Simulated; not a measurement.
# Starting-point dependence of the GW gap of PbI2 (P6_3mc)

How much of the starting functional survives in the G0W0 gap of PbI2 (P6_3mc)?

Calculated with an electronic-structure code; G0W0 on several functionals, plane waves, PAW.

In doubt: masses and optical values from hybrid runs of this build are listed as unsure (steps 3, 4), which bears on the screening that GW takes from such a start.

## (1) Starting point

The structure is hexagonal, space group P6_3mc (No. 186). The conventional cell has a = 4.557 Å, b = 4.557 Å, c = 13.958 Å, α = 90.00°, β = 90.00°, γ = 120.00°. Nearest to Pb lie 6 I at 3.22 Å. Nearest to I lie 3 Pb at 3.22 Å. Nearest to I lie 3 Pb at 3.22 Å. Farther neighbours and most contacts between anions are not listed.

The cell and positions come from the Crystallography Open Database and are kept as given unless a step says otherwise. This is not the form that PbI2 usually takes at ambient conditions. Spin-orbit coupling is left out unless a step names it. The default PAW set here is soft_2. Its files were made with PBE.

## (2) G0W0 on LDA

G0W0 replaces the xc potential by the self-energy, built once from these orbitals. Only a window of levels is corrected, while the sums run over the empty bands that the input names.

This step: G0W0 on LDA, plane waves, PAW.

Contents of input.yaml:

```yaml
crystal:
  lattice:
    - [4.557, 0.0, 0.0]
    - [-2.2785, 3.946477765, 0.0]
    - [0.0, 0.0, 13.958]
  atoms:
    - { symbol: Pb, position: [0.3333333333, 0.6666666667, 0.0] }
    - { symbol: Pb, position: [0.6666666667, 0.3333333333, 0.5] }
    - { symbol: I, position: [0.3333333333, 0.6666666667, 0.367] }
    - { symbol: I, position: [0.6666666667, 0.3333333333, 0.867] }
    - { symbol: I, position: [0.0, 0.0, 0.633] }
    - { symbol: I, position: [0.0, 0.0, 0.133] }
kpoints:
  mp_grid: { grid: [6, 6, 2] }
hamiltonian:
  xc: lda
scf:
  occupations: { method: fixed }
gw:
  n_empty_bands: 1263
  ecut_chi: 170.0
  qp_bands: [v2, c2]
  qp_kpoints: band_edges
  screening: { model: contour_deformation }
```

The run is started by

```sh
dft run input.yaml --threads 3 --pin off --max-ram 64512MiB --backend cuda --events-out ev --progress --plain --runs-dir out --devices 1 --max-vram 24GiB  # rebuilt from the run's record
```

Numbers of over 12 decimals in the logs are rounded to 6 here.

The program printed:

```text
GPUs: using 1 of 1 available (devices: 1).
Engine: dft, x86_64-unknown-linux-gnu
Pseudopotentials: kind: paw
Pseudopotential: Pb, paw, valence charge 14, recommended cutoff 420 eV (normal), Pb.paw
Pseudopotential: I, paw, valence charge 17, recommended cutoff 420 eV (normal), I.paw
Functional definition: SPW92
  exchange = slater_x
  correlation = pw_c
device memory: the entry about to start is reckoned to put 4.1 GiB on a device that reports 57.4 GiB free (of which the cap on the GPU budget leaves the run 24.0 GiB)
GPU FFT provider: cuFFT
GPU libraries: cuBLAS 13.8.2, cuFFT 12.4.0, cuSOLVER 12.3.4
Crystal: 6 atoms, lattice volume = 251.022 Å³
Basis set: ecut = 420 eV, 4937 PW (Γ)
Bands: 58, of which v1, the nominal top of the filled ones, is band 48 counted from 1 (47 counted from 0)
Symmetry: 12 space group operations
Space group: P63mc (ITA 186), of the structure as read, at distance tolerance 6.3e-5 Å
k-points: 14 of 72
Non-local potential: Pb, projectors of the file, l = 0: 2, l = 1: 2, l = 2: 2, l = 3: 2
Non-local potential: I, projectors of the file, l = 0: 2, l = 1: 2, l = 2: 2, l = 3: 2
PAW form: soft (Blöchl's): semilocal exchange-correlation on the pseudo side does not see the compensation charge
PAW frozen core: Pb, regenerated for the run's functional, and the local potential with it (the file was generated under x = pbe(κ = 0.804, μ = 0.219515), c = pbe(β = 0.066725))
PAW frozen core: I, regenerated for the run's functional, and the local potential with it (the file was generated under x = pbe(κ = 0.804, μ = 0.219515), c = pbe(β = 0.066725))
PAW one-centre angular grid: Pb, 590 points (default); XC on 64 Gauss nodes
PAW one-centre angular grid: I, 590 points (default); XC on 64 Gauss nodes
Initial density: superposition of atomic densities (neutral atoms: chi_scale 0, normalization atom), corrected by the library's trained network
Initial wavefunctions: pseudopotential atomic-orbital guess
GPU buffer pool allocated for 98304 grid points (all kernels)
GPU transforms: local potential and band sums: pruned to the plane-wave sphere, on 30×32×96
Functional: x = slater, c = lda
SCF iter   1: F=—  HF=-52631.618326 eV  |F-HF|=—  |Δ(HF+E_count)|=         —  Δρ=4.04e-3  dr2=3.33e-2  ethr=1.77e-3  ⟨swp⟩=5.0  Hψ=2776  notcnv=0  defer=106
preconditioner: auto → Resta (q_TF=auto, 2.324 Å⁻¹)  ε∞=2.7  [insulator: Δε(μ)=1.998 eV  Ē_g=13.300 eV  n_scr=52 (ndim 8)  ℏωp=17.5 eV  f_vac=0.120  ε∞_Penn≈2.7]
SCF iter   2: F=—  HF=-52631.607840 eV  |F-HF|=—  |Δ(HF+E_count)|=   1.05e-2  Δρ=2.17e-3  dr2=6.17e-3  ethr=3.47e-5  ⟨swp⟩=3.1  Hψ=1285  notcnv=0  defer=111
SCF iter   3: F=—  HF=-52631.606995 eV  |F-HF|=—  |Δ(HF+E_count)|=   8.45e-4  Δρ=3.63e-4  dr2=3.14e-4  ethr=6.43e-6  ⟨swp⟩=2.0  Hψ=1183  notcnv=0  defer=111
SCF iter   4: F=—  HF=-52631.606965 eV  |F-HF|=—  |Δ(HF+E_count)|=   3.06e-5  Δρ=1.03e-4  dr2=3.40e-5  ethr=3.28e-7  ⟨swp⟩=2.0  Hψ=1434  notcnv=0  defer=111
SCF iter   5: F=—  HF=-52631.606970 eV  |F-HF|=—  |Δ(HF+E_count)|=   5.77e-6  Δρ=2.31e-5  dr2=1.85e-6  ethr=3.54e-8  ⟨swp⟩=2.0  Hψ=950  notcnv=0  defer=108
SCF iter   6: F=—  HF=-52631.606971 eV  |F-HF|=—  |Δ(HF+E_count)|=   8.09e-7  Δρ=7.68e-6  dr2=2.52e-7  ethr=1.93e-9  ⟨swp⟩=2.0  Hψ=1434  notcnv=0  defer=108
SCF iter   7: F=-52631.606971 eV  HF=-52631.606971 eV  |F-HF|=1.08e-8  |Δ(HF+E_count)|=   9.20e-8  Δρ=2.34e-6  dr2=3.31e-8  ethr=1.04e-10  ⟨swp⟩=15.6  Hψ=3884  notcnv=0
SCF 1 converged in 7 iterations: F = -52631.606971 eV  dr2 = 3.31e-8
  greatest PAW one-centre occupation: 1.000 electrons in one spin orbital (limit 2), on the I atom at site 3 (counted from 0), in its partial waves of l = 2
device memory: the entry about to start is reckoned to put 5.1 GiB (of the 5.2 GiB reckoned in all, the device holds 0.1 GiB already) on a device that reports 57.3 GiB free (of which the cap on the GPU budget leaves the run 23.9 GiB)
NSCF: frozen V_eff on 14 k-points
the band table was solved once the SCF had ended and its energy, with any forces and stress, was formed, with the checks that follow a solve (3513 applications of the Hamiltonian). They found nothing against the state; the energy, forces and stress were not computed again (output.eigenvalues in the input reference)
device memory: the entry about to start is reckoned to put 20.6 GiB on a device that reports 57.4 GiB free (of which the cap on the GPU budget leaves the run 24.0 GiB)
NSCF: frozen V_eff on 14 k-points
G₀W₀ screening: q 1/14
[... further progress lines ...]
SCF converged after 7 iterations
Free energy (F): -52631.606971 eV
Harris-Foulkes:  -52631.606971 eV  (|F-HF|=1.08e-8)
Internal energy: -52631.606971 eV  (E = F + TS)
E sigma→0 (E₀):  -52631.606971 eV
Fermi energy:    4.856360 eV
--- Per-component energies (eV) ---
  E_band       = -1769.562935
  E_kinetic    = 1332.462810
  E_local      = -11014.980916  (includes V_loc(G=0)·N_el)
  E_nonlocal   = 363.953877
  E_hartree    = 5335.234576
  E_xc         = -947.654491
  E_vxc        = -781.472554  (∫ρ·V_xc dr)
  E_paw        = -38837.951333  (= ΣΔE_a)
  E_vpaw       = -2340.004232  (= ΣTr[D̂ρ^β])
  E_aug_tail   = 0.000309  (compensation charges beyond the density's cutoff)
  E_ewald      = -8865.641237
  E_core_change = 2.969433  (= ΣΔE_core)
  E_smearing   = -0.000000  (= −TS)
  E_closure    = -0.000000  (closes the sum)
  Σ components = -52631.606971   (vs F -52631.606971, Δ=0.00e0)
--- Band table (eV; the first three rows and the last of 14) ---
  k-point 0: bands = [... 44 lower, 4.1120, 4.1157, 4.1157, 4.8564, 6.8877, 7.1381, 7.9427, 7.9427, ... 6 higher]
  k-point 1: bands = [... 44 lower, 4.0476, 4.0476, 4.5634, 4.5634, 7.0138, 7.0138, 7.9916, 7.9916, ... 6 higher]
  k-point 2: bands = [... 44 lower, 4.1730, 4.2325, 4.5185, 4.6826, 7.3646, 7.6644, 8.0634, 8.1708, ... 6 higher]
  k-point 13: bands = [... 44 lower, 3.6816, 3.6816, 4.4486, 4.4486, 8.4663, 8.4663, 8.5255, 8.5255, ... 6 higher]
--- G₀W₀: contour deformation, 7 samples at zero and on the imaginary axis and 2 off it, 72 q-points, 1263 empty bands' worth ---
  eigenvalues of the whole cell's RPA ε∞ on this k-mesh (on a slab, of 1 + 4πα/V) = 4.9066, 6.6079, 6.6079; static W/v taken at q = 0 is 0.164212
  bands read: the sum over 1311 bands ends inside a degenerate multiplet in 7 slots, whose members it reads at an even weight; the widest, k=1: bands 1311 to 1312 (counted from 1) at 1/2 each
  gw.qp_kpoints: band_edges: 14 of 14 stored k-points solved, in 1 pass; an edge of the gap read off the rows below is read off those points alone
    ik  band        ε_KS         Σx   Σc(E_QP)       V_xc       Z   E_QP_lin       E_QP  E_QP is
     0    47      4.1157   -17.4613     1.6788   -15.0299  0.7469     3.3508     3.3631  root
     0    48      4.8564   -17.2910     0.9312   -15.7101  0.7634     4.1997     4.2067  root
     0    49      6.8877    -7.5313    -3.5656   -11.5434  0.7952     7.3369     7.3343  root
     0    50      7.1381    -7.6717    -3.5340   -11.6171  0.7905     7.5518     7.5495  root
     1    47      4.5634   -17.1061     1.1085   -15.3452  0.7584     3.9034     3.9111  root
     1    48      4.5634   -17.1061     1.1085   -15.3452  0.7584     3.9034     3.9111  root
     1    49      7.0138    -7.6404    -3.5365   -11.6002  0.7929     7.4393     7.4369  root
     1    50      7.0138    -7.6404    -3.5365   -11.6002  0.7929     7.4393     7.4369  root
     2    47      4.5185   -17.0996     1.1640   -15.2591  0.7574     3.8336     3.8422  root
     2    48      4.6826   -17.2721     1.0924   -15.5106  0.7594     4.0055     4.0135  root
     2    49      7.3646    -7.7921    -3.6049   -11.8492  0.7903     7.8196     7.8167  root
     2    50      7.6644    -8.2547    -3.6483   -12.3413  0.7833     8.1055     8.1026  root
     3    47      4.6274   -17.1741     1.1170   -15.3855  0.7588     3.9476     3.9558  root
     3    48      4.6274   -17.1741     1.1170   -15.3855  0.7588     3.9476     3.9558  root
     3    49      7.5179    -8.1534    -3.6117   -12.2073  0.7867     7.9630     7.9601  root
     3    50      7.5179    -8.1534    -3.6117   -12.2073  0.7867     7.9630     7.9601  root
     4    47      4.2282   -17.1368     1.5024   -14.9115  0.7498     3.4943     3.5054  root
     4    48      4.4707   -16.7294     1.1194   -14.9370  0.7587     3.7892     3.7976  root
     4    49      7.4614    -8.0131    -3.5714   -12.0174  0.7894     7.8970     7.8944  root
     4    50      7.9895    -8.3521    -3.6923   -12.4863  0.7805     8.4345     8.4314  root
     5    47      4.3128   -16.8393     1.2782   -14.8660  0.7546     3.6081     3.6178  root
     5    48      4.3128   -16.8393     1.2782   -14.8660  0.7546     3.6081     3.6178  root
     5    49      7.7390    -8.2006    -3.6278   -12.2627  0.7849     8.1761     8.1733  root
     5    50      7.7390    -8.2006    -3.6278   -12.2627  0.7849     8.1761     8.1733  root
[...]
12    47      4.5892   -17.2599     1.2064   -15.3605  0.7571     3.8872     3.8962  root
    12    48      4.5892   -17.2599     1.2064   -15.3605  0.7571     3.8872     3.8962  root
    12    49      8.0491    -8.1228    -3.6628   -12.2412  0.7828     8.5079     8.5047  root
    12    50      8.3677    -8.3938    -3.7536   -12.6116  0.7774     8.8356     8.8319  root
    13    47      4.4486   -16.8651     1.1917   -14.9900  0.7568     3.7562     3.7652  root
    13    48      4.4486   -16.8651     1.1917   -14.9900  0.7568     3.7562     3.7652  root
    13    49      8.4663    -8.7450    -3.7678   -12.9686  0.7752     8.9257     8.9221  root
    13    50      8.4663    -8.7450    -3.7678   -12.9686  0.7752     8.9257     8.9221  root
```

Elapsed: 2.4 min, on 1 × NVIDIA H100 80GB HBM3 (shared by 3 runs) with 3 threads of AMD EPYC 7R13 (Zen 3), shared host; peak memory 6.9 GiB.

This step gave:

* bands summed: 1311
* RPA ε∞ on this mesh (eigenvalues): 4.907, 6.608, 6.608
* plane waves in the screening matrix: 1265
* q-points in the mesh: 72
* G0W0 gap on the mesh: 3.128 eV
* k of the valence top: 0, 0, 0
* k of the conduction bottom: 0, 0, 0
* starting gap on the mesh: 2.031 eV
* Z at the valence top: 0.7634
* Z at the conduction bottom: 0.7952
* least direct G0W0 gap on the computed points: 3.128 eV

The gap on the mesh goes from 2.03 eV to 3.13 eV, a correction of +1.10 eV. Between the two edge states, bare exchange in place of the xc potential would open the gap by 5.59 eV, and correlation takes back 4.50 eV.

## (3) G0W0 on HSE06

One-shot GW remembers its start. Another functional's orbitals and levels show by how much.

This step: G0W0 on HSE06, plane waves, PAW.

input.yaml, as its differences from that of step 2:

```diff
@@ -15,3 +15,3 @@
 hamiltonian:
-  xc: lda
+  xc: hse06
 scf:
```

The program printed:

```text
GPUs: using 1 of 1 available (devices: 1).
[...]
davidson cushion auto → on  (no smearing: the cushion is to keep the highest requested band from converging to the state above it; pin scf.eigensolver.cushion to override)
[...]
GPU FFT provider: cuFFT
GPU libraries: cuBLAS 13.8.2, cuFFT 12.4.0, cuSOLVER 12.3.4
Crystal: 6 atoms, lattice volume = 251.022 Å³
Basis set: ecut = 420 eV, 4937 PW (Γ)
Bands: 58, of which v1, the nominal top of the filled ones, is band 48 counted from 1 (47 counted from 0)
Symmetry: 12 space group operations
[...]
k-points: 14 of 72
[...]
GPU buffer pool allocated for 98304 grid points (all kernels)
[...]
SCF iter   1: F=—  HF=-53868.365707 eV  |F-HF|=—  |Δ(HF+E_count)|=         —  Δρ=6.66e-4  dr2=1.56e-3  ethr=1.77e-3  ⟨swp⟩=13.4  Hψ=3667  notcnv=0
[...]
SCF iter   3: F=-53868.368242 eV  HF=-53868.368085 eV  |F-HF|=1.57e-4  |Δ(HF+E_count)|=   8.69e-6  Δρ=2.01e-4  dr2=6.55e-5  ethr=6.83e-8  ⟨swp⟩=2.7  Hψ=3963  notcnv=0
SCF 1 stopped early in 3 iterations: F = -53868.368242 eV  dr2 = 6.55e-5
[...]
GPU FFT provider: cuFFT
GPU libraries: cuBLAS 13.8.2, cuFFT 12.4.0, cuSOLVER 12.3.4
[...]
GPU buffer pool allocated for 98304 grid points (all kernels)
[...]
Free energy (F): -53894.466419 eV
Frozen-core exchange: fock
[...]
Internal energy: -53894.466419 eV  (E = F + TS)
E sigma→0 (E₀):  -53894.466419 eV
Fermi energy:    4.682188 eV
[...]
--- Band table (eV; the first three rows and the last of 14) ---
  k-point 0: bands = [... 44 lower, 3.7294, 3.7294, 3.7805, 4.6822, 7.5959, 7.7951, 8.5700, 8.5700]
  k-point 1: bands = [... 44 lower, 3.6606, 3.6606, 4.3651, 4.3651, 7.6931, 7.6931, 8.6210, 8.6210]
  k-point 2: bands = [... 44 lower, 3.7931, 3.8786, 4.3140, 4.4860, 8.0523, 8.3301, 8.7411, 8.8095]
  k-point 13: bands = [... 44 lower, 3.3012, 3.3012, 4.2528, 4.2528, 9.1463, 9.1463, 9.2118, 9.2118]
  guard bands above this table: 6 of the run's 58 bands. The solve was not asked for them (output.publish_guard_bands: true or output.eigenvalues: true publishes all)
[...]
0    47      3.7805   -17.3172     1.5207   -15.2494  0.7757     3.2285     3.2333  root
     0    48      4.6822   -17.3404     0.8233   -15.9103  0.7945     4.0709     4.0754  root
     0    49      7.5959    -7.2218    -3.4226   -10.6581  0.8197     7.6096     7.6096  root
     0    50      7.7951    -7.2438    -3.3987   -10.6629  0.8170     7.8155     7.8155  root
     1    47      4.3651   -17.2090     0.9808   -15.6312  0.7903     3.7634     3.7681  root
     1    48      4.3651   -17.2090     0.9808   -15.6312  0.7903     3.7634     3.7681  root
     1    49      7.6931    -7.2433    -3.4049   -10.6635  0.8185     7.7084     7.7084  root
     1    50      7.6931    -7.2433    -3.4049   -10.6635  0.8185     7.7084     7.7084  root
[...]
13    47      4.2528   -16.9787     1.0488   -15.3072  0.7890     3.6248     3.6301  root
    13    48      4.2528   -16.9787     1.0488   -15.3072  0.7890     3.6248     3.6301  root
    13    49      9.1463    -8.3364    -3.5514   -11.9628  0.8046     9.2214     9.2213  root
    13    50      9.1463    -8.3364    -3.5514   -11.9628  0.8046     9.2214     9.2213  root
```

Wall time 7.6 min (1 × NVIDIA H100 80GB HBM3 (shared by 3 runs) with 3 threads); peak memory 7.4 GiB.

Numbers from this step:

```
bands summed                                 : 1311
RPA ε∞ on this mesh (eigenvalues)            : 3.994, 5.072, 5.072
plane waves in the screening matrix          : 1265
q-points in the mesh                         : 72
G0W0 gap on the mesh                         : 3.534 eV
k of the valence top                         : 0, 0, 0
k of the conduction bottom                   : 0, 0, 0
starting gap on the mesh                     : 2.914 eV
Z at the valence top                         : 0.7945
Z at the conduction bottom                   : 0.8197
least direct G0W0 gap on the computed points : 3.534 eV
```

Against the run with 6×6×2 mesh, 1263 empty bands, screening to 170 eV on LDA, the gap moves by +0.41 eV, while the start moved by +0.88 eV.

## (4) G0W0 on PBE0

This step: G0W0 on PBE0, plane waves, PAW.

input.yaml, as its differences from that of step 3:

```diff
@@ -15,3 +15,3 @@
 hamiltonian:
-  xc: hse06
+  xc: pbe0
 scf:
```

The program printed:

```text
GPUs: using 1 of 1 available (devices: 1).
[...]
GPU FFT provider: cuFFT
GPU libraries: cuBLAS 13.8.2, cuFFT 12.4.0, cuSOLVER 12.3.4
Crystal: 6 atoms, lattice volume = 251.022 Å³
Basis set: ecut = 420 eV, 4937 PW (Γ)
Bands: 58, of which v1, the nominal top of the filled ones, is band 48 counted from 1 (47 counted from 0)
Symmetry: 12 space group operations
[...]
k-points: 14 of 72
[...]
1    49      8.0047    -7.2127    -3.3195   -10.3235  0.8313     7.7963     7.7959  root
     1    50      8.0047    -7.2127    -3.3195   -10.3235  0.8313     7.7963     7.7959  root
[...]
13    47      3.9031   -16.9873     0.9436   -15.6557  0.8045     3.5135     3.5152  root
    13    48      3.9031   -16.9873     0.9436   -15.6557  0.8045     3.5135     3.5152  root
    13    49      9.4901    -8.2937    -3.4488   -11.5738  0.8190     9.3217     9.3213  root
    13    50      9.4901    -8.2937    -3.4488   -11.5738  0.8190     9.3217     9.3213  root
[key lines of the parts left out:]
Free energy (F): -53884.811073 eV
Fermi energy:    4.353922 eV
```

Run time: 5.6 min. Hardware: 1 × NVIDIA H100 80GB HBM3 (shared by 3 runs) with 3 threads; peak memory 7.4 GiB; 7.5 min of CPU time.

This step gave:

- bands summed: 1311
- RPA ε∞ on this mesh (eigenvalues): 3.728, 4.614, 4.614
- plane waves in the screening matrix: 1265
- G0W0 gap on the mesh: 3.728 eV
- k of the valence top: 0, 0, 0
- k of the conduction bottom: 0, 0, 0
- starting gap on the mesh: 3.550 eV
- least direct G0W0 gap on the computed points: 3.728 eV

Against the run with 6×6×2 mesh, 1263 empty bands, screening to 170 eV on HSE06, the gap moves by +0.19 eV, while the start moved by +0.64 eV.

## (5) The starts together

All on the 6×6×2 mesh with 1263 empty bands and screening to 170 eV. Times are wall times on 1 × NVIDIA H100 80GB HBM3 (shared by 3 runs) with 3 threads of AMD EPYC 7R13 (Zen 3), shared host, good to a factor of about two.

```csv
start,starting gap (eV),shift (eV),G0W0 gap (eV),RPA ε∞ (harmonic mean),"Z (valence, conduction)",time
LDA,2.03,+1.10,3.13,5.92,"0.76, 0.80",2.4 min
HSE06,2.91,+0.62,3.53,4.65,"0.79, 0.82",7.6 min
PBE0,3.55,+0.18,3.73,4.28,"0.81, 0.83",5.6 min
```

How the two edges are built up, in eV (the quasiparticle level is the starting level plus Σx plus Σc less Vxc):

```csv
run,edge,start,Σx,Σc,Vxc,Z,QP
LDA,valence top,4.86,-17.29,0.93,-15.71,0.76,4.21
LDA,conduction bottom,6.89,-7.53,-3.57,-11.54,0.80,7.33
HSE06,valence top,4.68,-17.34,0.82,-15.91,0.79,4.08
HSE06,conduction bottom,7.60,-7.22,-3.42,-10.66,0.82,7.61
PBE0,valence top,4.35,-17.35,0.73,-16.23,0.81,3.97
PBE0,conduction bottom,7.90,-7.20,-3.34,-10.33,0.83,7.70
```

For a hybrid start, Vxc holds its share of exact exchange.

## (6) Results

```yaml
g0w0_lda: 3.13 eV (start 2.03 eV)
g0w0_hse06: 3.53 eV (start 2.91 eV)
g0w0_pbe0: 3.73 eV (start 3.55 eV)
known_limits: not at the basis limit; no spin-orbit coupling
```

**Reading.** The starting gaps span 1.52 eV and the G0W0 gaps 0.60 eV. Between LDA and PBE0, 0.60 eV of the 1.52 eV survives, 40 %. PBE0 screens less than LDA (ε∞ 4.28 against 5.92). Of the 0.60 eV by which its G0W0 gap is higher, the correlation part gives +0.43 eV, and exchange with the one-particle terms, which follow the orbitals, +0.17 eV. The smallest correction, +0.18 eV, is on PBE0, the start nearest to reproducing itself. Bands and cutoff are finite, so the gap is not at the basis limit. The miss can reach some tenths of an eV and take either sign; the mesh is an error of its own. Where an edge is built on 6p states of lead, bismuth or thallium, scalar-relativistic gaps usually stand too wide, by a few tenths to over one eV. The many-body steps are scalar-relativistic: spin-orbit coupling is not in them.

[Paths, hosts, dates, memory and timing lines, banners, echoed tables and standing remarks are left out of the program output.]

[Logs are printed without paths, hosts, clocks, repeated set-up lines and the standing remarks that a program may print on its own settings, such as how far it seeks lower states.]

[Runs of the session that timed out or met a known fault of the program may be left out.]

[Cells called generated may have been cut or substituted from an entry of the Crystallography Open Database or the Materials Project.]

[Hosts, paths, dates, database ids (printed as entryN), source tags and the programs' standing remarks are cut or masked in the printed files.]
